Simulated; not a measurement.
## Ge_B in BP (F-43m), charge −1

One charge state (−1) of a substitutional impurity in BP (F-43m), run in a cell of 54 host atoms with 1 B taken out and 1 Ge put in.

Program: an electronic-structure code. Level of theory: plane-wave PAW DFT, r2SCAN; relaxation and single points of a defect supercell at fixed charge in a uniform background. Results are calculated unless marked as measured.

### 1. Set-up

The cell holds 54 atoms: 26 B, 27 P and 1 Ge. Its edges and angles: a = 9.623 Å, b = 9.623 Å, c = 9.623 Å, α = 60.0°, β = 60.0°, γ = 60.0°. It derives from BP (space group F-43m). Nearest the centre at fractional (0.667, 0.333, 0.667): Ge47 at 0.00 Å, P22 at 1.96 Å, P40 at 1.96 Å, P24 at 1.96 Å, P28 at 1.96 Å, B41 at 3.21 Å, B35 at 3.21 Å, B29 at 3.21 Å. The cell carries charge −1.

As a file:

```xyz
54
Lattice="0.0000 6.8046 6.8046 6.8046 0.0000 6.8046 6.8046 6.8046 0.0000" Properties=species:S:1:pos:R:3 pbc="T T T"
B     0.0000    0.0000    0.0000
P     3.4023    3.4023    3.4023
B     2.2682    2.2682    0.0000
P     5.6705    5.6705    3.4023
B     4.5364    4.5364    0.0000
P     7.9386    7.9386    3.4023
B     2.2682    0.0000    2.2682
P     5.6705    3.4023    5.6705
B     4.5364    2.2682    2.2682
P     7.9386    5.6705    5.6705
B     6.8046    4.5364    2.2682
P    10.2068    7.9386    5.6705
B     4.5364    0.0000    4.5364
P     7.9386    3.4023    7.9386
B     6.8046    2.2682    4.5364
P    10.2068    5.6705    7.9386
B     9.0727    4.5364    4.5364
P    12.4750    7.9386    7.9386
B     0.0000    2.2682    2.2682
P     3.4023    5.6705    5.6705
B     2.2682    4.5364    2.2682
P     5.6705    7.9386    5.6705
B     4.5364    6.8046    2.2682
P     7.9386   10.2068    5.6705
B     2.2682    2.2682    4.5364
P     5.6705    5.6705    7.9386
B     4.5364    4.5364    4.5364
P     7.9386    7.9386    7.9386
B     6.8046    6.8046    4.5364
P    10.2068   10.2068    7.9386
B     4.5364    2.2682    6.8046
P     7.9386    5.6705   10.2068
B     6.8046    4.5364    6.8046
P    10.2068    7.9386   10.2068
B     9.0727    6.8046    6.8046
P    12.4750   10.2068   10.2068
B     0.0000    4.5364    4.5364
P     3.4023    7.9386    7.9386
B     2.2682    6.8046    4.5364
P     5.6705   10.2068    7.9386
B     4.5364    9.0727    4.5364
P     7.9386   12.4750    7.9386
B     2.2682    4.5364    6.8046
P     5.6705    7.9386   10.2068
B     4.5364    6.8046    6.8046
P     7.9386   10.2068   10.2068
Ge    6.8046    9.0727    6.8046
P    10.2068   12.4750   10.2068
B     4.5364    4.5364    9.0727
P     7.9386    7.9386   12.4750
B     6.8046    6.8046    9.0727
P    10.2068   10.2068   12.4750
B     9.0727    9.0727    9.0727
P    12.4750   12.4750   12.4750
```

Screening for the image-charge correction: ε∞ = 9.31, ε0 = 9.42, computed on the host (DFPT, PBEsol, on the r2SCAN cell), and a cell off the functional's own equilibrium shifts the ionic part.

The cell's shortest repeat is 9.6 Å.

### 2. Relaxing the atoms, r2SCAN

Each atom starts 0.05 Å or so off its site in a random direction: a symmetric start keeps its symmetry, and would miss off-centre moves and Jahn–Teller distortions. Forces are taken on a 2×2×2 shifted mesh. The cell holds 1 electron more than the neutral one, with a uniform background that keeps it neutral on the whole.

Input file qm1.relax/input.yaml:

```yaml
crystal:
  lattice:
    - [0.0, 2.26818541, 2.26818541]
    - [2.26818541, 0.0, 2.26818541]
    - [2.26818541, 2.26818541, 0.0]
  atoms:
    - { symbol: B, position: [0.0, 0.0, 0.0] }
    - { symbol: P, position: [0.75, 0.75, 0.75] }
  supercell: [3, 3, 3]
  defects: [{ substitution: { at: 46, symbol: Ge } }]
total_charge: -1
basis:
  ecutwfc: 500
  xc_grid: 2
hamiltonian:
  xc: r2scan
  pseudopotentials: { kind: paw, paw: { folder: soft_1 } }
kpoints:
  mp_grid: { grid: [2, 2, 2], shift: [0.5, 0.5, 0.5] }
scf:
  occupations: { method: fixed }
  max_iter: 60
output:
  forces: true
  charged_corrections: { epsilon: 9.31, static_epsilon: 9.42 }
relax:
  f_tol: 0.02
  max_steps: 80
  random_displacement: { amplitude: 0.05, seed: 5640 }
checkpoint:
  write: "../qm1.relax.run"
  compress: false
  write_wavefunctions: true
  write_every: 100000
```

Started as:

```sh
> dft run input.yaml --threads 4 --pin off --max-ram 7536MiB --backend cpu --events-out ev --progress --plain --runs-dir out
```

Numbers of over 12 decimals in the logs are rounded to 6 here.

The program printed:

```text
[... repeated set-up lines and file paths are left out, and long positions are rounded to six places ...]
Engine: dft, aarch64-unknown-linux-gnu
Pseudopotentials: kind: paw
Pseudopotential: B, paw, valence charge 3, recommended cutoff 500 eV (meta_gga), soft_1/B.paw
Pseudopotential: P, paw, valence charge 5, recommended cutoff 500 eV (meta_gga), soft_1/P.paw
Pseudopotential: Ge, paw, valence charge 14, recommended cutoff 500 eV (meta_gga), soft_1/Ge.paw
Functional definition: r2SCAN
  parameter k0 = 0.174
  parameter k1 = 0.065
  parameter a1 = 4.9479
  exchange = r2scan_x(k0 = k0, k1 = k1, a1 = a1)
  correlation = r2scan_c
Crystal: 54 atoms, lattice volume = 630.129 Å³
Basis set: ecut = 500 eV, 16049 PW (Γ), exchange–correlation on 144×144×144 points (8 copies of the dense FFT grid, shifted against one another)
Bands: 168, of which v1, the nominal top of the filled ones, is band 114 counted from 1 (113 counted from 0)
Symmetry: 1 space group operations
k-points: 4 of 8 (time reversal used)
Non-local potential: B, projectors of the file, l = 0: 2, l = 1: 2, l = 2: 1
Non-local potential: P, projectors of the file, l = 0: 2, l = 1: 2, l = 2: 1
Non-local potential: Ge, projectors of the file, l = 0: 2, l = 1: 2, l = 2: 3, l = 3: 1
PAW form: soft (Blöchl's): semilocal exchange-correlation on the pseudo side does not see the compensation charge
PAW frozen core: B, regenerated for the run's functional (the file was generated under x = pbe(κ = 0.804, μ = 0.219515), c = pbe(β = 0.066725))
PAW frozen core: P, regenerated for the run's functional (the file was generated under x = pbe(κ = 0.804, μ = 0.219515), c = pbe(β = 0.066725))
PAW frozen core: Ge, regenerated for the run's functional (the file was generated under x = pbe(κ = 0.804, μ = 0.219515), c = pbe(β = 0.066725))
PAW one-centre angular grid: B, 302 points (default); XC on 223 of its mesh's 2233 points in the sphere
PAW one-centre angular grid: P, 302 points (default); XC on 160 Gauss nodes
PAW one-centre angular grid: Ge, 590 points (default); XC on 160 Gauss nodes
Initial density: superposition of atomic densities (chi_scale 0.1, normalization cell, long waves kept (reshape's long-wave potential 0.04 eV rms))
Initial wavefunctions: pseudopotential atomic-orbital guess
Functional: x = r2scan, c = r2scan; τ floored in thin density (d = 2e-4 eV/Å³)
SCF iter   1: F=—  HF=-28887.249644 eV  |F-HF|=—  |Δ(HF+E_count)|=         —  Δρ=8.51e-2  dr2=4.91e1  dr2_τ=5.68e0  ethr=3.10e-3  ⟨swp⟩=6.2  Hψ=2408  notcnv=0  defer=202
preconditioner: auto → Resta (q_TF=auto, 2.303 Å⁻¹)  ε∞=4.5  [insulator: Δε(μ)=0.046 eV  Ē_g=11.727 eV  n_scr=136 (ndim 8)  ℏωp=21.8 eV  f_vac=0.000  ε∞_Penn≈4.5]
SCF iter   2: F=—  HF=-28878.479198 eV  |F-HF|=—  |Δ(HF+E_count)|=    8.77e0  Δρ=4.25e-2  dr2=1.07e1  dr2_τ=2.41e-1  ethr=3.10e-3  ⟨swp⟩=3.0  Hψ=1181  notcnv=0  defer=203
SCF iter   3: F=—  HF=-28877.440562 eV  |F-HF|=—  |Δ(HF+E_count)|=    1.04e0  Δρ=8.45e-3  dr2=4.85e-1  dr2_τ=1.79e-2  ethr=3.10e-3  ⟨swp⟩=3.0  Hψ=992  notcnv=0  defer=193
SCF iter   4: F=—  HF=-28877.450969 eV  |F-HF|=—  |Δ(HF+E_count)|=   1.04e-2  Δρ=1.43e-3  dr2=1.13e-2  dr2_τ=6.34e-4  ethr=2.13e-4  ⟨swp⟩=3.8  Hψ=1009  notcnv=0  defer=208
SCF iter   5: F=—  HF=-28877.455371 eV  |F-HF|=—  |Δ(HF+E_count)|=   4.40e-3  Δρ=4.27e-4  dr2=2.40e-3  dr2_τ=5.16e-5  ethr=4.95e-6  ⟨swp⟩=4.0  Hψ=995  notcnv=0  defer=208
SCF iter   6: F=—  HF=-28877.454703 eV  |F-HF|=—  |Δ(HF+E_count)|=   6.68e-4  Δρ=9.54e-5  dr2=4.78e-5  dr2_τ=1.71e-6  ethr=1.05e-6  ⟨swp⟩=2.0  Hψ=1136  notcnv=0  defer=208
SCF iter   7: F=-28877.454661 eV  HF=-28877.454666 eV  |F-HF|=4.84e-6  |Δ(HF+E_count)|=   3.71e-5  Δρ=3.62e-5  dr2=6.69e-6  dr2_τ=2.05e-7  ethr=4.39e-9  ⟨swp⟩=7.2  Hψ=2604  notcnv=0
SCF 1 converged in 7 iterations: F = -28877.454661 eV  dr2 = 6.69e-6
  greatest PAW one-centre occupation: 0.998 electrons in one spin orbital (limit 2), on the Ge atom at site 46 (counted from 0), in its partial waves of l = 2
relax step   1: F+E_penalty+E_count = -28877.45466071 eV  Δ(F+E_penalty+E_count) = +0.000e0 eV  max|allowed force component| = 7.355e0 eV/Å  Δτ_max = 0.0000 Å  (7 SCF iters, dr2 threshold 1.00e-5 eV, accepted)
[... the SCF cycles and remarks between the steps are left out from here to the last step ...]
relax step   2: F+E_penalty+E_count = -28881.59527066 eV  Δ(F+E_penalty+E_count) = -4.141e0 eV  max|allowed force component| = 1.645e0 eV/Å  Δτ_max = 0.1949 Å  (6 SCF iters, dr2 threshold 1.00e-4 eV, accepted)
relax step   3: F+E_penalty+E_count = -28882.28902554 eV  Δ(F+E_penalty+E_count) = -6.938e-1 eV  max|allowed force component| = 1.312e-1 eV/Å  Δτ_max = 0.0980 Å  (5 SCF iters, dr2 threshold 1.00e-4 eV, accepted)
relax step   4: F+E_penalty+E_count = -28882.29641212 eV  Δ(F+E_penalty+E_count) = -7.387e-3 eV  max|allowed force component| = 2.575e-2 eV/Å  Δτ_max = 0.0086 Å  (4 SCF iters, dr2 threshold 1.08e-6 eV, accepted)
SCF iter   1: F=—  HF=-28882.296807 eV  |F-HF|=—  |Δ(HF+E_count)|=         —  Δρ=1.26e-4  dr2=9.08e-5  dr2_τ=4.21e-5  ethr=3.75e-7  ⟨swp⟩=5.0  Hψ=1333  notcnv=0  defer=208
SCF iter   2: F=—  HF=-28882.296623 eV  |F-HF|=—  |Δ(HF+E_count)|=   1.84e-4  Δρ=6.82e-5  dr2=2.05e-5  dr2_τ=1.81e-7  ethr=3.98e-8  ⟨swp⟩=3.0  Hψ=1160  notcnv=0  defer=208
SCF iter   3: F=—  HF=-28882.296622 eV  |F-HF|=—  |Δ(HF+E_count)|=   9.35e-7  Δρ=1.14e-5  dr2=5.68e-7  dr2_τ=2.35e-8  ethr=9.01e-9  ⟨swp⟩=2.8  Hψ=890  notcnv=0  defer=208
SCF iter   4: F=-28882.296622 eV  HF=-28882.296622 eV  |F-HF|=6.99e-8  |Δ(HF+E_count)|=   1.00e-7  Δρ=3.05e-6  dr2=5.17e-8  dr2_τ=1.35e-9  ethr=4.39e-11  ⟨swp⟩=6.0  Hψ=2295  notcnv=0
SCF 5 converged in 4 iterations: F = -28882.296622 eV  dr2 = 5.17e-8
relax step   5: F+E_penalty+E_count = -28882.29662217 eV  Δ(F+E_penalty+E_count) = -2.101e-4 eV  max|allowed force component| = 1.149e-2 eV/Å  Δτ_max = 0.0016 Å  (4 SCF iters, accepted)
NSCF: frozen V_eff on 4 k-points
the band table was solved once a step of the walk had ended and its energy, with any forces and stress, was formed, with the checks that follow a solve (4102 applications of the Hamiltonian). They found nothing against the state; [...]
iter 1 solved again at ethr=2.27e-11 eV; its pass at ethr=3.10e-3 eV (dr2=5.17e-8 eV) is discarded
SCF iter   1: F=—  HF=-28882.296622 eV  |F-HF|=—  |Δ(HF+E_count)|=         —  Δρ=3.05e-6  dr2=5.17e-8  dr2_τ=1.35e-9  ethr=2.27e-11  ⟨swp⟩=1.0  Hψ=1880  notcnv=0
SCF iter   2: F=-28882.296622 eV  HF=-28882.296622 eV  |F-HF|=4.67e-9  |Δ(HF+E_count)|=   2.48e-8  Δρ=1.60e-6  dr2=1.26e-8  dr2_τ=1.94e-10  ethr=2.27e-11  ⟨swp⟩=5.0  Hψ=2060  notcnv=0
SCF 6 converged in 2 iterations: F = -28882.296622 eV  dr2 = 1.26e-8
NSCF: frozen V_eff on 4 k-points
the band table was solved once a step of the walk had ended and its energy, with any forces and stress, was formed, with the checks that follow a solve (2514 applications of the Hamiltonian). They found nothing against the state; [...]
SCF converged after 2 iterations
Free energy (F): -28882.296622 eV
Harris-Foulkes:  -28882.296622 eV  (|F-HF|=4.67e-9)
Internal energy: -28882.296622 eV  (E = F + TS)
E sigma→0 (E₀):  -28882.296622 eV
Fermi energy:    11.037479 eV
--- Per-component energies (eV) ---
  E_band       = 417.035432
  E_kinetic    = 3342.683902
  E_local      = -4298.583248  (includes V_loc(G=0)·N_el)
  E_nonlocal   = 1265.801556
  E_hartree    = 1773.040816
  E_xc         = -2794.434177
  E_vxc        = -2998.053213  (∫ρ·V_xc dr)
  E_paw        = -19379.920677  (= ΣΔE_a)
  E_vpaw       = -577.497326  (= ΣTr[D̂ρ^β])
  E_aug_tail   = 0.000003  (compensation charges beyond the density's cutoff)
  E_vtau       = 136.602732  (kinetic-family band-sum trace: ∫τ·v_τ [+ j·A + Jᵃ·Aᵃ] dr)
  E_ewald      = -8786.866797
  E_core_change = -4.017999  (= ΣΔE_core)
  E_smearing   = -0.000000  (= −TS)
  E_closure    = -0.000000  (closes the sum)
  E_deformation_potential = -16.538383  (in the stress; not in F)
  Σ components = -28882.296622   (vs F -28882.296622, Δ=0.00e0)
--- Forces (eV/Å), atoms counted from 1 ---
  atom   1  B      0.00013653    -0.00016181    -0.00072437
  atom   2  P      0.00312534     0.00126406    -0.00078794
  [... 19 atoms left out ...]
  atom  22  P     -0.00521496    -0.00473109    -0.00212221
  [... 1 atom left out ...]
  atom  24  P     -0.00368799    -0.00253255     0.00263607
  atom  25  B      0.00030838     0.00035488    -0.00059586
  [... 2 atoms left out ...]
  atom  28  P     -0.00119345     0.00033862    -0.00051122
  atom  29  B     -0.00161701    -0.00095988    -0.00218855
  [... 5 atoms left out ...]
  atom  35  B     -0.00219752    -0.00039211    -0.00087408
  [... 4 atoms left out ...]
  atom  40  P      0.00218716    -0.00213804    -0.00125480
  atom  41  B     -0.00176307     0.00016682    -0.00131903
  [... 3 atoms left out ...]
  atom  45  B     -0.00100878    -0.00005083    -0.00017310
  [... 1 atom left out ...]
  atom  47  Ge     0.00837198     0.01157534     0.00801465
  [... 7 atoms left out ...]
  max |Σ_I F_I| component: 4.02e-3 eV/Å
--- Charged-cell corrections in eV (Makov–Payne, q = -1.000 e, ε = 9.420) ---
  F (periodic)     = -28882.296622  (uncorrected; the corrections below are reported, never added to it)
  E_corr1          = +0.257494  (monopole, q²α_M/2εL)
  F Makov-Payne    = -28882.039128  (F + E_corr1; no measured alignment; for a localised charge, not one spread in a band: unchecked)
  no potential alignment in this run, which stands beside a crystal: run the host's input off dft write-host-input, and read the two finished runs by dft place-levels (neither reads a slab, a wire or a sheet, whose cell leaves a vacuum)
--- Band table (eV) ---
  k-point 0: bands = ["-15.7171", "-15.7171", "-15.7133", "-15.6529", [... 160 left out ...] "15.8845", "15.9221", "15.9222", "16.9644"]
  k-point 1: bands = ["-15.7171", "-15.7171", "-15.7133", "-15.6529", [... 160 left out ...] "15.9007", "15.9178", "15.9931", "16.0340"]
  [... further k-points left out ...]
--- Relaxed structure (5 steps of the walk, 5 accepted, 0 SCFs on fresh bases) ---
  F+E_penalty+E_count = -28882.29662217 eV   max|allowed force component| = 1.149e-2 eV/Å
  atoms:
    - { symbol: B, position: [0.000138, 1.3814180451036302e-5, -0.000523] }
    - { symbol: P, position: [0.249544, 0.250727, 0.248863] }
    [... 19 atoms left out ...]
    - { symbol: P, position: [0.573293, 0.240599, 0.572658] }
    [... 1 atom left out ...]
    - { symbol: P, position: [0.572490, 0.239794, 0.946394] }
    - { symbol: B, position: [0.328890, 0.334305, 0.002691] }
    [... 2 atoms left out ...]
    - { symbol: P, position: [0.572486, 0.614343, 0.571843] }
    - { symbol: B, position: [0.328820, 0.334570, 0.666621] }
    [... 5 atoms left out ...]
    - { symbol: B, position: [0.328876, 0.670661, 0.666363] }
    [... 4 atoms left out ...]
    - { symbol: P, position: [0.947041, 0.239792, 0.571835] }
    - { symbol: B, position: [0.667264, -0.003875, 0.666615] }
    [... 3 atoms left out ...]
    - { symbol: B, position: [0.667262, 0.334569, 0.328167] }
    [... 1 atom left out ...]
    - { symbol: Ge, position: [0.666939, 0.334260, 0.666285] }
    [... 7 atoms left out ...]
```

The job ended after 2.3 min (4 threads of Arm Neoverse V1, shared host; peak memory 3.1 GiB).

Relaxation path:

```tsv
step	energy less that of the first step (eV)	largest force component (eV/Å)
1	0.0000	7.3555
2	-4.1406	1.6452
3	-4.8344	0.1312
4	-4.8418	0.0258
5	-4.8420	0.0115
```

The atoms that moved most (Å, from the sites as typed, ahead of the random displacement, the mean shift of all atoms taken out):

```tsv
atom	dx	dy	dz	length
P24	0.136	0.136	-0.145	0.240
P28	0.136	-0.145	0.136	0.240
P40	-0.145	0.136	0.136	0.240
P22	-0.134	-0.134	-0.134	0.232
B9	-0.025	-0.005	0.028	0.038
B35	0.028	-0.025	-0.005	0.038
B51	-0.005	-0.025	0.028	0.038
B37	-0.005	0.028	-0.025	0.038
```

The largest force component ends at 0.0115 eV/Å, within the tolerance of 0.02 eV/Å. The energy fell by 4.84 eV, counted from the randomly displaced start.

Neighbours of Ge47 at the end:

```tsv
atom	distance (Å)
P28	2.201
P40	2.201
P24	2.201
P22	2.207
B53	3.235
B11	3.235
B43	3.235
B51	3.245
B25	3.245
B35	3.245
B5	3.245
B9	3.245
B37	3.245
B29	3.251
B45	3.251
B41	3.251
```

(Continued in part 2 of 2.)

[Logs are printed without paths, hosts, clocks, repeated set-up lines and the standing remarks that a program may print on its own settings, such as how far it seeks lower states.]

[Hosts, paths, dates, database ids (printed as entryN), source tags and the programs' standing remarks are cut or masked in the printed files.]

[A defect's name tells the site on which it was built; relaxed atoms can leave that site.]

[For some hosts the program warned that the k-mesh of the response run may be too coarse for force constants and the static dielectric constant; such warnings are not shown here.]
